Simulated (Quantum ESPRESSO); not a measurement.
# NdMg3: parallel and opposed starts, part 2 of 2

Aim: find out which collinear order of NdMg3 costs least.

Quantum ESPRESSO 7.5; PBE; plane waves with SSSP 1.3 efficiency PBE potentials, no spin-orbit coupling.

So far. Step 3 (Run 2 (antiferro q=(0,1/2,1/2) +−)): After 72 cycles the residual stands at 3.8e-6.

## (4) Run 3 (antiferro q=(0,0,1/2) +−) (continued)

Spin moment in the atom's sphere by atom:

```
atom  spin moment in the atom's sphere (μB)
 Nd1                                   3.47
 Nd2                                  -3.43
 Mg3                                   0.00
 Mg4                                   0.00
 Mg5                                   0.01
 Mg6                                   0.00
 Mg7                                   0.00
 Mg8                                   0.01
```

Numbers from this step:

* smearing term TS: 0.6717 eV
* magnetization: 0.102 μB
* absolute magnetization: 7.78 μB
* final state: antiferromagnetic

## (5) Start 4: no spin polarisation

pw.in

```
&CONTROL
  calculation = 'scf'
  prefix = 'pwscf'
  outdir = './tmp'
  pseudo_dir = './pseudo'
  disk_io = 'nowf'
/
&SYSTEM
  ibrav = 0
  celldm(1) = 8
  nat = 4
  ntyp = 2
  ecutwfc = 50
  ecutrho = 400
  nbnd = 17
  occupations = 'smearing'
  smearing = 'fd'
  degauss = 0.00734986
/
&ELECTRONS
  conv_thr = 8d-09
  electron_maxstep = 150
  mixing_beta = 0.3
/
ATOMIC_SPECIES
Nd    144.2420 Nd.paw.z_14.atompaw.wentzcovitch.v1.2.upf
Mg     24.3050 Mg.pbe-n-kjpaw_psl.0.3.0.UPF
CELL_PARAMETERS alat
   0.0000000000000    0.8729353616943    0.8729353616943
   0.8729353616943    0.0000000000000    0.8729353616943
   0.8729353616943    0.8729353616943    0.0000000000000
ATOMIC_POSITIONS crystal
Nd      0.0000000000    0.0000000000    0.0000000000
Mg      0.5000000000    0.5000000000    0.5000000000
Mg      0.2500000000    0.2500000000    0.2500000000
Mg      0.7500000000    0.7500000000    0.7500000000
K_POINTS automatic
6 6 6 0 0 0
```

On the command line:

```sh
$ OMP_NUM_THREADS=1 mpirun -n 2 pw.x -nk 2 -in pw.in > pw.out
```

The program printed:

```text
     [... lines left out ...]
Program PWSCF v.7.5 starts
     [... lines left out ...]
     number of atoms/cell      =            4
     [... lines left out ...]
     number of electrons       =        20.00
     number of Kohn-Sham states=           17
     kinetic-energy cutoff     =      50.0000  Ry
     charge density cutoff     =     400.0000  Ry
     scf convergence threshold =      8.0E-09
     [... lines left out ...]
     48 Sym. Ops., with inversion, found
     [... lines left out ...]
     number of k points=    16  Fermi-Dirac smearing, width (Ry)=  0.0073
     [... lines left out ...]
     iteration # 40     ecut=    50.00 Ry     beta= 0.30
     [... lines left out ...]
     the Fermi energy is     6.2688 ev
!    total energy              =    -638.14789440 Ry
     [... lines left out ...]
     estimated scf accuracy    <          7.6E-09 Ry
     smearing contrib. (-TS)   =      -0.04995375 Ry
     [... lines left out ...]
     convergence has been achieved in  40 iterations
```

Wall time 74 s (2 MPI ranks of Intel Xeon 6975P-C (Granite Rapids), shared host); peak memory 1.1 GiB; 2.5 min of CPU time.

Numbers from this step:

| Item | Value |
| --- | --- |
| smearing term TS | 0.6797 eV |
| final state | non-magnetic (no spin polarisation) |

## (6) What a mistake does

As a test, an input with a fault in it is run.

pw.in

```
&CONTROL
  calculation = 'scf'
  prefix = 'pwscf'
  outdir = './tmp'
  pseudo_dir = './pseudo'
  disk_io = 'nowf'
/
&SYSTEM
  ibrav = 0
  nat = 4
  ntyp = 2
  ecutwfc = 50
  ecutrho = 400
  nbnd = 19
  occupations = 'smearing'
  smearing = 'fd'
  degauss = 0.00734986
  nspin = 2
  starting_magnetization(1) = 0.2143
  starting_magnetization(2) = 0
/
&ELECTRONS
  conv_thr = 8d-09
  electron_maxstep = 60
  mixing_beta = 0.3
/
ATOMIC_SPECIES
Nd    144.2420 missing.upf
Mg     24.3050 Mg.pbe-n-kjpaw_psl.0.3.0.UPF
CELL_PARAMETERS angstrom
   0.0000000000    3.6955000000    3.6955000000
   3.6955000000    0.0000000000    3.6955000000
   3.6955000000    3.6955000000    0.0000000000
ATOMIC_POSITIONS crystal
Nd      0.0000000000    0.0000000000    0.0000000000
Mg      0.5000000000    0.5000000000    0.5000000000
Mg      0.2500000000    0.2500000000    0.2500000000
Mg      0.7500000000    0.7500000000    0.7500000000
K_POINTS automatic
6 6 6 0 0 0
```

The program printed:

```text
     [... lines left out ...]
Program PWSCF v.7.5 starts
     Error in routine readpp (1):
     file ./pseudo/missing.upf not found
 %%%%%%%%%%%%%%%%%%%%%%%%%%%%%%%%%%%%%%%%%%%%%%%%%%%%%%%%%%%%%%%%%%%%%%%%%%%%%%
     stopping ...
```

Elapsed: 0.69 s, on 2 MPI ranks; peak memory 0.05 GiB.

The program refused the input before any cycle.

The program's message: “readpp (1): file ./pseudo/missing.upf not found”

The fault put into the input: a potential file that isn't there.

## (7) Ranking

An order is kept where moments of 0.15 μB or more survive with the typed signs; meshes match where a doubled cell samples the same k points as the first cell.

Orders:

```
                   start        final state  typed order kept  energy over the lowest (meV a seeded atom)  largest site moment (μB)  net moment (μB a cell of the first run)  mesh matched  CPU time (s)
                 ferro +      ferromagnetic               yes                                       105.6                     3.394                                    3.584           yes         212.9
antiferro q=(0,0,1/2) +-  antiferromagnetic               yes                                           0                     3.466                                  0.05089           yes          2129
    no spin polarisation       non-magnetic                 -                                        1548                         0                                        0           yes         147.7
```

## (8) What came out

- lowest state found: antiferromagnetic (from antiferro q=(0,0,1/2) +-)
- largest site moment: 3.47 μB
- next state with moments: ferromagnetic, 106 meV a seeded atom higher
- state without moments: 1548 meV a seeded atom higher

Forming the moments gains more than four times the spread of the orders, as local moments do. The smearing terms TS of the orders run from 336 to 462 meV a seeded atom, so the differences would change at a smaller width: an order with a larger TS is lowered more by the smearing. The start antiferro q=(0,0,1/2) +- ends with a net moment, so its opposed moments are unequal and it may be another orbital state. Only these 3 starts were compared; other wavevectors, canted and longer-period orders were not. 1 further start did not converge. Open 4f shells have many stationary orbital fillings, so the state need not be the lowest, and spin-only moments miss the orbital part. Without a U the 4f states are treated as itinerant, which they seldom are. Energies are free energies at an electronic temperature of 1160 K, which lowers moments and differences where the moments are itinerant.

[Logs and program files are shortened in this print: banners, set-up blocks, solver, clock and traceback lines can be left out without a mark of their own.]

[Logs are printed without paths, hosts, clocks, repeated set-up lines and the standing remarks that a program may print on its own settings, such as how far it seeks lower states.]

[Hosts, paths, dates, database ids (printed as entryN), source tags and the programs' standing remarks are cut or masked in the printed files.]

[Where a cell is said to come from a database of computed structures, the database is the Materials Project.]
